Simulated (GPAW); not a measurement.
# A GW chain in GPAW: LiTaO3 (R3c), part 2 of 2

Wanted: ground state, empty states, screening and self-energy for LiTaO3 (R3c).

GPAW 26.7.0; LDA and many-body steps on it, plane waves. Known limits of the many-body steps: not at the basis limit; no spin-orbit coupling.

So far. Step 3 (Bands along the symmetry lines): The gap is 3.751 eV, +0.001 eV from the run before at this level. Step 4 (Empty states on the mesh, 4×4×4 mesh, 249 bands): On this mesh the gap is 3.771 eV.

### 5. Screening and self-energy, 4×4×4 mesh, 111 bands, screening to 60 eV

G0W0 replaces the xc potential by the self-energy, built once from these orbitals. Only a window of levels is corrected, while the sums run over the empty bands that the input names.

This step: G0W0 on LDA, plane waves, PAW.

run.py reads:

```python
import json
import numpy as np
from gpaw.mpi import world
from gpaw.response.g0w0 import G0W0

gw = G0W0('full.gpw',
    filename='gw',
    kpts=[0],
    bands=(30, 34),
    ecut=60,
    nbands=111,
    integrate_gamma='WS',
    ppa=True)
gw.calculate()
res = {mode: {k: v for k, v in r.items() if k != 'sigma_eskwn'}
       for mode, r in gw.all_results.items()}

if world.rank == 0:
    with open('result.json', 'w') as f:
        json.dump(res, f, default=lambda x: x.tolist())
```

Launch:

```sh
$ mpirun -n 8 gpaw python run.py
```

Numbers of over 12 decimals in the logs are rounded to 6 here.

The program printed:

```text
Using integrator: PointIntegrator
FrequencyGridDescriptor(from 0.000+0.000j to 0.000+27.211j eV, 2 points)
Nonperiodic BCs:  [False False False]
Using integrator: PointIntegrator
FrequencyGridDescriptor(from 0.000+0.000j to 0.000+27.211j eV, 2 points)
Nonperiodic BCs:  [False False False]
  ___  _ _ _
 |   || | | |
 | | || | | |
 |__ ||_____|
 |___|

BZ k-points: Symmetries present (total): 3

  [... matrices ...]
64 k-points: 4 x 4 x 4 Monkhorst-Pack grid + [1/8,1/8,1/8]
14 k-points in the irreducible part of the Brillouin zone
       k-points in crystal coordinates                weights
   0:     0.00000000    0.00000000    0.00000000          1/64
   1:     0.25000000    0.00000000   -0.25000000          6/64
   2:     0.25000000    0.00000000    0.00000000          6/64
   3:     0.25000000    0.25000000   -0.25000000          6/64
   4:     0.25000000    0.25000000    0.00000000          6/64
   5:     0.25000000    0.25000000    0.25000000          2/64
   6:     0.50000000    0.00000000    0.00000000          3/64
   7:     0.50000000    0.00000000    0.25000000          6/64
   8:     0.50000000    0.25000000   -0.25000000          6/64
   9:     0.50000000    0.25000000    0.00000000          6/64
          ...
  13:     0.50000000    0.50000000    0.50000000          1/64

Distributing spins, k-points and bands (1 x 1 x 4) over 8 processes
Number of blocks: 1

Quasi particle states:
k-points (IBZ indices): [0]
Band range: (30, 34)
  [... matrices ...]
Computational parameters:
Plane wave cut-off: 60 eV
Number of bands: 111
Coulomb cutoff: None
Broadening: 0.1 eV

fxc modes: GW
Kernel: RPA
Using Godby-Needs plasmon-pole approximation:
  Fitting energy: i*E0, E0 = 1.000 Hartree
Summing all q:

Calculating screened Coulomb potential
No Coulomb truncation
FrequencyGridDescriptor(from 0.000+0.000j to 0.000+27.211j eV, 2 points)
Removing empty qpoint cache files...

Calculating chi0 body with:
    Ground state adapter containing:
    Number of spins: 1
    Number of kpoints: 64
    Number of irreducible kpoints: 14
    Number of completely occupied states: 32
    Number of partially occupied states: 32
    Occupied states memory: 16.0 M / cpu

    Linear response parametrization:
    q_c: [0.0, 0.0, 0.0]
    Number of frequency points: 2
    Planewave cutoff: 60.0
    Number of bands: 111
    Number of planewaves: 119
    Broadening (eta): 1e-06
    comm.size: 8
    kncomm.size: 8
    blockcomm.size: 1

    Memory estimate of potentially large arrays:
        chi0_wGG: 0.432159 M / cpu
Integrating chi0 body.

Symmetries of q_c:
    Direct symmetries (Uq -> q): 3
    Indirect symmetries (TUq -> q): 3
In total 6 allowed symmetries.

  [... matrices ...]
14 groups of equivalent kpoints. 78.125% reduction.

Integral kind: response function
Integrating chi0 head and wings.

Symmetries of q_c:
    Direct symmetries (Uq -> q): 3
    Indirect symmetries (TUq -> q): 3
In total 6 allowed symmetries.

  [... matrices ...]
14 groups of equivalent kpoints. 78.125% reduction.

Integral kind: response function wings

Calculating chi0 body with:
    Ground state adapter containing:
    Number of spins: 1
    Number of kpoints: 64
    Number of irreducible kpoints: 14
    Number of completely occupied states: 32
    Number of partially occupied states: 32
    Occupied states memory: 16.0 M / cpu

    Linear response parametrization:
[... the further q-points ...]

Results:
f:      Occupation numbers
eps:     KS-eigenvalues [eV]
vxc:     KS vxc [eV]
exx:     Exact exchange [eV]
sigma:   Self-energies [eV]
dsigma:  Self-energy derivatives
Z:       Renormalization factors
qp:      QP-energies [eV]

k-point 0 (0): (0.000, 0.000, 0.000)                GW
band       f     eps     vxc     exx   sigma  dsigma       Z      qp
                                                                   GW
  30   1.000   4.025 -20.916 -25.819   4.866  -0.276   0.784   3.996
  31   1.000   4.025 -20.916 -25.819   4.866  -0.276   0.784   3.997
  32   0.000   7.796 -19.591 -13.654  -3.550  -0.203   0.831   9.780
  33   0.000   7.796 -19.591 -13.654  -3.550  -0.203   0.831   9.780
```

It took 4.4 min on 8 MPI ranks of Intel Xeon at 2.50GHz (Skylake/Cascade Lake), shared host; peak memory 3.8 GiB; 35 min of CPU time.

This step gave:

```
G0W0 gap on the points computed              : 5.783 eV
least direct G0W0 gap on the computed points : 5.783 eV
Z at the valence top                         : 0.7839
Z at the conduction bottom                   : 0.8309
starting gap on the mesh                     : 3.771 eV
k of the valence top                         : 0, 0, 0
k of the conduction bottom                   : 0, 0, 0
```

The gap on the mesh goes from 3.77 eV to 5.78 eV, a correction of +2.01 eV. The start differs from the 3.75 eV found before because the two sample other k points.

Limits: finite bands, cutoff and mesh; no spin-orbit coupling. v1 is the top filled band, c1 the lowest empty one. The levels before and after the correction (eV, zero at the valence-band top of each column):

```
           conduction bottom  valence top
Kohn-Sham               3.77         0.00
     G0W0               5.78         0.00
```

```
             level  energy (eV)
Kohn-Sham  Γ v2-v1        0.000
Kohn-Sham  Γ c1-c2        3.771
     G0W0  Γ v2-v1        0.000
     G0W0  Γ c1-c2        5.783
```

### 6. Where the time went

Times are wall times on 8 MPI ranks of Intel Xeon at 2.50GHz (Skylake/Cascade Lake), shared host, good to a factor of about two.

```
                          step     time  share  memory (GiB)
                  ground state     81 s   15 %           2.0
bands along the symmetry lines     60 s   11 %           2.2
      empty states on the mesh  2.2 min   25 %           2.6
     screening and self-energy  4.4 min   49 %           3.8
```

### 7. Outcome

```yaml
lda_gap: 3.75 eV, indirect (only 21 meV under the direct gap)
g0w0_gap_on_the_mesh: 5.78 eV
g0w0_gap_over_the_zone_rigid_shift: 5.76 eV
gw_settings: 4×4×4 mesh, 111 bands, screening to 60 eV, Godby-Needs plasmon pole
known_limits: not at the basis limit; no spin-orbit coupling
```

What this shows: G0W0 moves the gap on the mesh from 3.77 eV to 5.78 eV (+2.01 eV), with Z of 0.78 and 0.83 at the edges. The mesh misses the band edges by 0.02 eV in all; a rigid shift gives 5.76 eV for the zone. Only 1 of the mesh's irreducible points was corrected, so a valley elsewhere could overtake. The dearest step here is «screening and self-energy». Bands and cutoff are finite, so the gap is not at the basis limit. The miss can reach some tenths of an eV and take either sign; the mesh is an error of its own. These stock PAW sets were not made for GW; the filled d or f shell of Ta lies in the frozen core, which bears on start and correction. In the G0W0 run levels were corrected at 1 k point alone, so a gap called «on the mesh» is the least over those, and an edge elsewhere would be missed. The many-body steps are scalar-relativistic: spin-orbit coupling is not in them.

[Paths, hosts, dates, memory and timing lines, banners, echoed tables and standing remarks are left out of the program output.]

[Logs are printed without paths, hosts, clocks, repeated set-up lines and the standing remarks that a program may print on its own settings, such as how far it seeks lower states.]

[Runs of the session that timed out or met a known fault of the program may be left out.]

[Hosts, paths, dates, database ids (printed as entryN), source tags and the programs' standing remarks are cut or masked in the printed files.]
